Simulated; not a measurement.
# O_i (4-fold void) in TiO2 (Pbcn), charge −2, part 2 of 2

Aim: the structure, spin and electronic states of O_i (4-fold void) in TiO2 (Pbcn) with charge −2. The model is a cell of 96 host atoms with 1 O put in.

Plane-wave PAW DFT, r2SCAN and PBEsol; relaxation and single points of a defect supercell at fixed charge in a uniform background.

So far: Set-up; Geometry, r2SCAN.

## Step 2: Geometry, r2SCAN (continued)

Level of this step: plane-wave PAW DFT, r2SCAN; relaxation of all atoms of a defect supercell at fixed charge in a uniform background; PAW set soft_1.

The steps of the relaxation:

| step | energy less that of the first step (eV) | largest force component (eV/Å) |
| --- | --- | --- |
| 1 | 0.0000 | 6.0458 |
| 2 | -3.6513 | 3.4362 |
| 3 | -5.3541 | 0.6524 |
| 4 | -5.8617 | 0.6351 |
| 5 | -6.1775 | 0.9113 |
| 6 | -6.4536 | 0.4500 |
| 7 | -6.6514 | 0.6268 |
| 8 | -6.7697 | 0.4761 |
| 9 | -6.8382 | 0.2906 |
| 10 | -6.8581 | 0.2670 |
| 11 | -6.8794 | 0.1086 |
| 12 | -6.8803 | 0.1198 |
| 13 | -6.8897 | 0.0311 |
| 14 | -6.8901 | 0.0299 |
| 15 | -6.8899 | 0.0441 |
| 16 | -6.8906 | 0.0081 |

Relaxation step 15 was tried and not accepted.

The atoms that moved most (Å, from the sites as typed, ahead of the random displacement, the mean shift of all atoms taken out):

| atom | dx | dy | dz | length |
| --- | --- | --- | --- | --- |
| O97 | -0.217 | 0.866 | -0.456 | 1.003 |
| O9 | 0.673 | 0.511 | -0.346 | 0.913 |
| O12 | -0.217 | 0.067 | 0.191 | 0.297 |
| O56 | 0.197 | 0.096 | -0.065 | 0.228 |
| Ti1 | 0.095 | -0.182 | -0.059 | 0.214 |
| O10 | -0.146 | -0.027 | -0.083 | 0.170 |
| Ti3 | 0.073 | 0.098 | 0.078 | 0.145 |
| Ti50 | -0.033 | -0.080 | 0.090 | 0.125 |

The largest force component ends at 0.0081 eV/Å, within the tolerance of 0.02 eV/Å. The energy fell by 6.89 eV, counted from the randomly displaced start.

Neighbours of O97 at the end:

| atom | distance (Å) |
| --- | --- |
| O9 | 1.886 |
| Ti52 | 1.964 |
| Ti3 | 1.995 |
| Ti1 | 2.040 |
| O12 | 2.247 |
| O10 | 2.342 |
| O31 | 2.476 |
| O23 | 2.479 |

## Step 3: Levels and charges at this geometry

Defect states can disperse in a cell of this size, so the energy is taken again at a 2×2×2 shifted mesh, on the relaxed structure. This run also reports how far each state near the gap is spread, and the spin density at the nuclei.

The sampling is now a 2×2×2 shifted mesh.

Input file qm2_M2.point/input.yaml:

```yaml
crystal:
  checkpoint: "../qm2_M2.relax.run"
  host: checkpoint
total_charge: -2
basis:
  ecutwfc: 500
  xc_grid: 2
hamiltonian:
  xc: r2scan
  pseudopotentials: { kind: paw, paw: { folder: soft_1 } }
kpoints:
  mp_grid: { grid: [2, 2, 2], shift: [0.5, 0.5, 0.5] }
magnetization:
  spin_polarized: true
  initial_magnetization: 2
  spin_locking: { lock_magnetization: hard }
scf:
  occupations: { method: fermi_dirac, width: 0.01 }
  max_iter: 100
output:
  forces: true
  eigenvalues: true
  charged_corrections:
    epsilon: [8.12, 6.56, 7.66]
    static_epsilon: [96.87, 32.6, 88.33]
    defect_position: [0.312369, 0.062218, 0.378465]
  eigenstates: { localisation: true }
  populations: true
  efg: {}
checkpoint:
  read: "../qm2_M2.relax.run"
  write: "../qm2_M2.point.run"
  compress: false
  write_wavefunctions: false
  write_every: 100000
```

Launch:

```sh
$ dft run input.yaml --threads 10 --pin off --max-ram 37683MiB --backend cuda --events-out ev --progress --plain --runs-dir out
```

Numbers of over 12 decimals in the logs are rounded to 6 here.

The program printed:

```text
[...]
crystal.checkpoint: the structure is that of <dir>, a `relax` run, at its step 16: its result, under r2scan at a charge of -2 e; 97 atoms read, 0 with a starting moment; crystal.structure_sha256 for this input is
[...]
GPU FFT provider: cuFFT
GPU libraries: cuBLAS 13.8.2, cuFFT 12.4.0, cuSOLVER 12.3.4
Crystal: 97 atoms, lattice volume = 981.528 Å³
Basis set: ecut = 500 eV, 24899 PW (Γ), exchange–correlation on 144×162×144 points (8 copies of the dense FFT grid, shifted against one another)
Bands: 486, of which v1, the nominal top of the filled ones, is band 388 counted from 1 (387 counted from 0)
Symmetry: 1 space group operations
[...]
k-points: 4 of 8 (time reversal used)
[...]
Stability of the state it starts from, as read at its close in the collinear treatment: not read, because the mixer in use, unlike msr1, does not test its closes by its own steps (another_mixer); its run was given moments
Starting moments: Σ|m| = 2 μB on 97 of 97 sites; this step starts from the density that it was given
[...]
GPU buffer pool allocated for 419904 grid points (all kernels)
[...]
SCF iter   9: F=-117222.490613 eV  HF=-117222.490613 eV  |F-HF|=1.62e-8  |Δ(HF+E_count)|=   7.18e-8  Δρ=1.45e-6 (↑1.45e-6 ↓1.39e-6)  dr2=4.63e-8  dr2_τ=7.54e-10  dr2_m=2.56e-10  M=2.000 μB ∫|m|=2.236 μB  ethr=1.29e-11  ⟨swp⟩=4.1  Hψ=10241  notcnv=0
SCF 1 converged in 9 iterations: F = -117222.490613 eV  dr2 = 4.63e-8
[...]
this state was not tested for a lower state beside it, because the mixer in use, unlike msr1, does not test its closes by its own steps (another_mixer; see scf.mixing.algorithm and scf.lower_state_search)
SCF converged after 9 iterations
Magnetization: 2.0000 μB (389.0000 up, 387.0000 down)
Absolute magnetization: 2.2347 μB (∫|ρ↑−ρ↓|, with the PAW one-centre terms)
[...]
Per-site moments (μB) at R_I (Å): [(0.245406, 0.804742), (0.017892, 0.764656), (0.223733, 0.796988), [... 94 left out ...]
Free energy (F): -117222.490613 eV
[...]
Internal energy: -117222.490613 eV  (E = F + TS)
E sigma→0 (E₀):  -117222.490613 eV
Entropy (-TS):   -0.000000 eV (-0.000 meV/atom)
Fermi energy:    11.232864 (↑ 11.660095, ↓ 9.899699) eV
[...]
--- Forces (eV/Å), atoms counted from 1 ---
  atom   1  Ti    -0.00460536    -0.02109714    -0.03170206
  atom   2  Ti     0.02082852    -0.01001003    -0.00771890
  atom   3  Ti     0.01282642     0.00884455     0.01183072
  [... 5 atoms left out ...]
  atom   9  O     -0.00708029     0.00260595     0.01908466
  atom  10  O     -0.00778371    -0.00995720     0.00562173
  [... 1 atom left out ...]
  atom  12  O      0.01690339    -0.00156793     0.00335575
  [... 10 atoms left out ...]
  atom  23  O     -0.00969054    -0.00196801     0.00296301
  [... 1 atom left out ...]
  atom  25  Ti    -0.00212236    -0.00462593    -0.01329941
  [... 4 atoms left out ...]
  atom  30  O      0.00790765     0.00284767     0.00315409
  atom  31  O     -0.00118408     0.00177247     0.01399733
  [... 20 atoms left out ...]
  atom  52  Ti    -0.01229270    -0.00112941    -0.01239091
  [... 44 atoms left out ...]
  atom  97  O      0.00250387     0.01043240    -0.00872197
  max |Σ_I F_I| component: 1.27e-2 eV/Å
--- PAW observables at the nuclei: V_zz in 10²¹ V/m², potentials from the cell's mean, atoms counted from 1 ---
  [... 4 lines on atoms farther from the defect left out ...]
  atom   3  Ti V_zz =    +3.362876   η = 0.5393   by run symmetry: allowed
            electrostatic potential = -2526.885398 V   contact ρ = 57382.924260 e/Å³   contact ρ_s (e/Å³): all electrons -0.453904, valence +0.087390
  [... 10 lines on atoms farther from the defect left out ...]
  atom   9  O  V_zz =    +8.532388   η = 0.5084   by run symmetry: allowed
[...]
atom  10  O  V_zz =    -3.869558   η = 0.7880   by run symmetry: allowed
[...]
atom  12  O  V_zz =    -3.201417   η = 0.5039   by run symmetry: allowed
[...]
atom  23  O  V_zz =    -3.246518   η = 0.5166   by run symmetry: allowed
[...]
atom  25  Ti V_zz =    +2.743200   η = 0.5495   by run symmetry: allowed
[...]
atom  30  O  V_zz =    -2.825398   η = 0.5056   by run symmetry: allowed
[...]
atom  31  O  V_zz =    -3.521812   η = 0.5534   by run symmetry: allowed
[...]
atom  52  Ti V_zz =    -3.960916   η = 0.9545   by run symmetry: allowed
[...]
atom  97  O  V_zz =    +5.950637   η = 0.4594   by run symmetry: allowed
[...]
F Makov-Payne    = n/a  (the rows are of the electrons' constant alone; dft place-levels tells what screens the charge)
[...]
--- Band table (eV; the first three rows and the last of 8) ---
[...]
[... further k-points left out ...]
--- Löwdin populations: 97 sites ---
  site symbol       q [e]    m [muB]
     0     Ti     10.6127     0.3528
     1     Ti     10.5279     0.0240
     2     Ti     10.6038     0.3230
  [... 5 atoms left out ...]
     8      O      6.5786     0.4309
     9      O      6.7111     0.0087
  [... 1 atom left out ...]
    11      O      6.6952     0.0382
  [... 10 atoms left out ...]
    22      O      6.7163    -0.0020
  [... 1 atom left out ...]
    24     Ti     10.5262     0.0027
  [... 4 atoms left out ...]
    29      O      6.7336     0.0031
    30      O      6.7069     0.0023
  [... 20 atoms left out ...]
    51     Ti     10.5563     0.0906
  [... 44 atoms left out ...]
    96      O      6.5162     0.4309
  spilling = 0.003281 (of n_electrons = 776.000000)
```

Elapsed: 19 s, on 1 × NVIDIA H100 80GB HBM3 with 10 threads of AMD EPYC 7R13 (Zen 3), shared host; peak memory 3.7 GiB.

The column dr2 measures how far the density is from self-consistency, as an energy; F and HF (Harris–Foulkes) agree once it is small.

Under r2SCAN at a 2×2×2 shifted mesh the largest force component on this structure is 0.03 eV/Å.

From eigenstates.tsv, first k-point; energies on the run's zero. The participation number counts the atoms that a state is spread over, of 97; bands count from 0.

| spin | band | energy (eV) | occupation | participation | largest share on | share |
| --- | --- | --- | --- | --- | --- | --- |
| down | 381 | 8.479 | 1.00 | 42.6 | O77 | 0.06 |
| down | 382 | 8.509 | 1.00 | 42.1 | O6 | 0.05 |
| down | 383 | 8.535 | 1.00 | 43.7 | O23 | 0.05 |
| down | 384 | 8.561 | 1.00 | 50.5 | O68 | 0.05 |
| down | 385 | 8.725 | 1.00 | 14.6 | O10 | 0.20 |
| down | 386 | 8.830 | 1.00 | 11.7 | O12 | 0.23 |
| down | 387 | 10.968 | 0.00 | 5.9 | O97 | 0.29 |
| down | 388 | 11.843 | 0.00 | 30.5 | Ti38 | 0.06 |
| down | 389 | 11.861 | 0.00 | 35.2 | Ti27 | 0.06 |
| down | 390 | 11.879 | 0.00 | 40.1 | Ti52 | 0.05 |
| down | 391 | 11.909 | 0.00 | 37.6 | Ti50 | 0.06 |
| up | 383 | 8.513 | 1.00 | 50.5 | O18 | 0.04 |
| up | 384 | 8.542 | 1.00 | 44.5 | O69 | 0.05 |
| up | 385 | 8.616 | 1.00 | 30.0 | O10 | 0.10 |
| up | 386 | 8.694 | 1.00 | 22.6 | O10 | 0.12 |
| up | 387 | 9.469 | 1.00 | 5.6 | O9 | 0.28 |
| up | 388 | 11.491 | 1.00 | 7.3 | Ti1 | 0.27 |
| up | 389 | 11.828 | 0.00 | 35.7 | Ti38 | 0.06 |
| up | 390 | 11.847 | 0.00 | 36.9 | Ti27 | 0.06 |
| up | 391 | 11.868 | 0.00 | 38.2 | Ti74 | 0.05 |
| up | 392 | 11.893 | 0.00 | 37.4 | Ti86 | 0.06 |
| up | 393 | 11.905 | 0.00 | 34.5 | Ti76 | 0.06 |

Under r2SCAN at the first k-point of a 2×2×2 shifted mesh, the highest filled state is spin up, spread over 7 of 97 atoms, and the lowest empty one, 0.52 eV below it, is spin down, spread over 6 of 97 atoms.

Valence electrons by atom (Löwdin), nearest atoms first, with the excess over far atoms of the same element, which can also hold differences between inequivalent host sites (the log counts sites from 0):

| atom | distance from the centre (Å) | electrons | excess |
| --- | --- | --- | --- |
| O97 | 1.00 | 6.516 | -0.205 |
| Ti52 | 1.66 | 10.556 | 0.027 |
| O31 | 1.78 | 6.707 | -0.014 |
| O23 | 1.80 | 6.716 | -0.004 |
| O30 | 2.37 | 6.734 | 0.013 |
| O9 | 2.54 | 6.579 | -0.142 |
| O12 | 2.55 | 6.695 | -0.026 |
| Ti25 | 2.57 | 10.526 | -0.003 |

The largest moments in the atoms' spheres: O97 0.38, O9 0.38, Ti1 0.25, Ti3 0.22, O56 0.08, Ti52 0.07 μB.

Contact couplings A = (2/3) μ0 ge μB gN μN ρs / (2S h), for each element's most abundant magnetic isotope:

| atom | isotope | distance from the centre (Å) | contact spin density (e/Å³) | A (MHz) |
| --- | --- | --- | --- | --- |
| O9 | 17O | 2.54 | 0.560 | -25.1 |
| O97 | 17O | 1.00 | 0.421 | -18.9 |
| O56 | 17O | 4.55 | 0.218 | -9.8 |
| Ti1 | 47Ti | 2.89 | -0.459 | 8.6 |
| Ti3 | 47Ti | 2.72 | -0.454 | 8.5 |
| O10 | 17O | 2.60 | 0.0847 | -3.8 |
| O12 | 17O | 2.55 | 0.0774 | -3.5 |
| Ti52 | 47Ti | 1.66 | -0.184 | 3.5 |
| O11 | 17O | 3.35 | -0.0273 | 1.2 |
| O7 | 17O | 4.41 | -0.0254 | 1.1 |

## Step 4: Levels and charges at this geometry, PBEsol

PBEsol on the same structure is run to see how far the result rests on the functional, though not on the errors that semilocal functionals share; the sampling changes too, to one point at (¼, ¼, ¼), so differences hold both changes. This run also reports how far each state near the gap is spread, and the spin density at the nuclei.

The sampling is now one point at (¼, ¼, ¼).

Input file qm2_M2.pbesol/input.yaml:

```yaml
crystal:
  checkpoint: "../qm2_M2.relax.run"
  host: checkpoint
total_charge: -2
basis:
  ecutwfc: 420
  xc_grid: 2
hamiltonian:
  xc: pbesol
  pseudopotentials: { kind: paw, paw: { folder: soft_1 }, xc_functional: pbe }
kpoints:
  mp_grid: { grid: [1, 1, 1], shift: [0.25, 0.25, 0.25] }
magnetization:
  spin_polarized: true
  initial_magnetization: 2
  spin_locking: { lock_magnetization: hard }
scf:
  occupations: { method: fermi_dirac, width: 0.01 }
  max_iter: 100
output:
  forces: true
  eigenvalues: true
  charged_corrections:
    epsilon: [8.12, 6.56, 7.66]
    static_epsilon: [96.87, 32.6, 88.33]
    defect_position: [0.312369, 0.062218, 0.378465]
  eigenstates: { localisation: true }
  populations: true
  efg: {}
checkpoint:
  write: "../qm2_M2.pbesol.run"
  compress: false
  write_wavefunctions: false
  write_every: 100000
```

The program printed:

```text
[...]
GPU FFT provider: cuFFT
GPU libraries: cuBLAS 13.8.2, cuFFT 12.4.0, cuSOLVER 12.3.4
Crystal: 97 atoms, lattice volume = 981.528 Å³
Basis set: ecut = 420 eV, 19195 PW (Γ), exchange–correlation on 128×150×144 points (8 copies of the dense FFT grid, shifted against one another)
Bands: 486, of which v1, the nominal top of the filled ones, is band 388 counted from 1 (387 counted from 0)
Symmetry: 1 space group operations
[...]
k-points: 1
[...]
Starting moments: Σ|m| = 2 μB on 4 of 97 sites
[...]
GPU buffer pool allocated for 345600 grid points (all kernels)
[...]
SCF iter   1: F=—  HF=-115728.993226 eV  |F-HF|=—  |Δ(HF+E_count)|=         —  Δρ=2.80e-2 (↑2.80e-2 ↓2.80e-2)  dr2=2.66e1  dr2_m=2.09e-1  M=2.000 μB ∫|m|=2.078 μB  β_m=0.30  ethr=3.10e-3  ⟨swp⟩=4.0  Hψ=2955  notcnv=0  defer=7
[...]
atom  52  Ti V_zz =    -4.099338   η = 0.9508   by run symmetry: allowed
[...]
atom  97  O  V_zz =    +5.192111   η = 0.4546   by run symmetry: allowed
[...]
--- Band table (eV) ---
[...]
--- Löwdin populations: 97 sites ---
  site symbol       q [e]    m [muB]
     0     Ti     10.7155     0.2913
     1     Ti     10.6441     0.0252
     2     Ti     10.7085     0.2701
  [... 5 atoms left out ...]
     8      O      6.5299     0.3821
     9      O      6.6521     0.0127
  [... 1 atom left out ...]
    11      O      6.6348     0.0464
  [... 10 atoms left out ...]
    22      O      6.6582    -0.0011
  [... 1 atom left out ...]
    24     Ti     10.6438     0.0050
  [... 4 atoms left out ...]
    29      O      6.6745     0.0032
    30      O      6.6490     0.0030
  [... 20 atoms left out ...]
    51     Ti     10.6754     0.1141
  [... 44 atoms left out ...]
    96      O      6.4711     0.3984
  spilling = 0.003357 (of n_electrons = 776.000000)
[key lines of the parts left out:]
SCF converged after 15 iterations
Magnetization: 2.0000 μB (389.0000 up, 387.0000 down)
Free energy (F): -115728.156159 eV
Fermi energy:    11.040833 (↑ 11.567746, ↓ 9.804299) eV
```

The job ended after 9.6 s (1 × NVIDIA H100 80GB HBM3 with 10 threads; peak memory 1.8 GiB).

Under PBEsol at one point at (¼, ¼, ¼) the largest force component on this structure is 0.24 eV/Å, so it isn't at rest in these settings.

Under PBEsol at one point at (¼, ¼, ¼), the highest filled state is spin up, spread over 10 of 97 atoms, and the lowest empty one, 0.85 eV below it, is spin down, spread over 6 of 97 atoms.

The largest moments in the atoms' spheres: O97 0.35, O9 0.33, Ti1 0.20, Ti3 0.18, O56 0.08, Ti52 0.08 μB.

Isotropic hyperfine couplings from the contact spin densities (Fermi contact term with core polarisation, no dipolar part), the largest:

| atom | isotope | distance from the centre (Å) | contact spin density (e/Å³) | A (MHz) |
| --- | --- | --- | --- | --- |
| O9 | 17O | 2.54 | 0.205 | -9.2 |
| O56 | 17O | 4.55 | 0.136 | -6.1 |
| Ti1 | 47Ti | 2.89 | -0.313 | 5.9 |
| Ti3 | 47Ti | 2.72 | -0.306 | 5.7 |
| O97 | 17O | 1.00 | 0.120 | -5.4 |

From the caveats of place-levels on the r2SCAN run of this state at a 2×2×2 shifted mesh, each cut to its opening words:

- charge −2 (2 μB): it parts from the run that its charge is read beside by 2 carriers, of which the mean alone is read, by the spins about the atoms: that is narrow, but one of [...]
- charge −2 (2 μB): its displacements don't fall off away from the defect: farther atoms stand 0.033 Å off the host's places
- charge −2 (2 μB): its moments are held at its close (magnetization.spin_locking), by a field of 0.265 eV a Bohr magneton, and its energy and levels are of the state that this [...]
- charge −2 (2 μB): flagged: stability check not made

## Step 5: Results

| Quantity | Value |
| --- | --- |
| charge | −2 |
| total moment | 2.00 μB, locked in the input |
| energy over the lowest state of this charge, uncorrected | 1.38 eV |
| energy gained in the first finished relaxation of this state as set up | 6.89 eV, from the start as set up |
| largest displacement from the places given at the start (r2SCAN) | 1.00 Å |
| neighbours of O97 (r2SCAN) | O 1.89, Ti 1.96, Ti 1.99, Ti 2.04, O 2.25, O 2.34 Å |
| correction by place-levels, image charge and alignment (r2SCAN) | -0.28 eV |
| highest filled state at the first k-point (r2SCAN, 2×2×2 shifted mesh) | spin up, spread over 7 of 97 atoms |
| lowest empty state at the first k-point (r2SCAN, 2×2×2 shifted mesh) | 0.52 eV below it, spin down, spread over 6 of 97 atoms |
| largest moment in an atom's sphere (r2SCAN, 2×2×2 shifted mesh) | 0.38 μB on O97; 1 other comes within a tenth of that |
| largest contact hyperfine coupling (r2SCAN, 2×2×2 shifted mesh) | -25 MHz (17O, O9) |
| highest filled state at the first k-point (PBEsol, one point at (¼, ¼, ¼)) | spin up, spread over 10 of 97 atoms |
| lowest empty state at the first k-point (PBEsol, one point at (¼, ¼, ¼)) | 0.85 eV below it, spin down, spread over 6 of 97 atoms |
| largest moment in an atom's sphere (PBEsol, one point at (¼, ¼, ¼)) | 0.35 μB on O97; 1 other comes within a tenth of that |

At charge −2 the cell relaxes by 6.89 eV from its start (a figure that depends in part on that start) in its first finished relaxation; after the last one (r2SCAN) atoms stand up to 1.00 Å from the places given at the start; at the first k-point (r2SCAN, 2×2×2 shifted mesh) the highest filled state is spread over 7 of 97 atoms and the lowest empty one lies 0.52 eV below it. place-levels (r2SCAN) holds charge −2 at 0 μB (lowest) and 2 μB (1.42 eV over the lowest), and puts (−1/−2) at 1.47 eV (no change of the lowest state) above the valence top, with a gap of 3.05 eV. Another run of this charge, with another spin or start, lies 1.38 eV lower under r2SCAN at a 2×2×2 shifted mesh, so this is not the ground state. The energy fell by 6.891 eV from the randomly displaced start; against the sites as typed, O97 ends farthest off, by 1.00 Å, once the mean shift is taken out. O97 ends 1.00 Å from where it was put, so the defect's name tells the start alone. Keep in mind (r2SCAN results): r2SCAN makes the gap too small and tends to spread out bound carriers.

[Logs are printed without paths, hosts, clocks, repeated set-up lines and the standing remarks that a program may print on its own settings, such as how far it seeks lower states.]

[Hosts, paths, dates, database ids (printed as entryN), source tags and the programs' standing remarks are cut or masked in the printed files.]

[A defect's name tells the site on which it was built; relaxed atoms can leave that site.]

[For some hosts the program warned that the k-mesh of the response run may be too coarse for force constants and the static dielectric constant; such warnings are not shown here.]
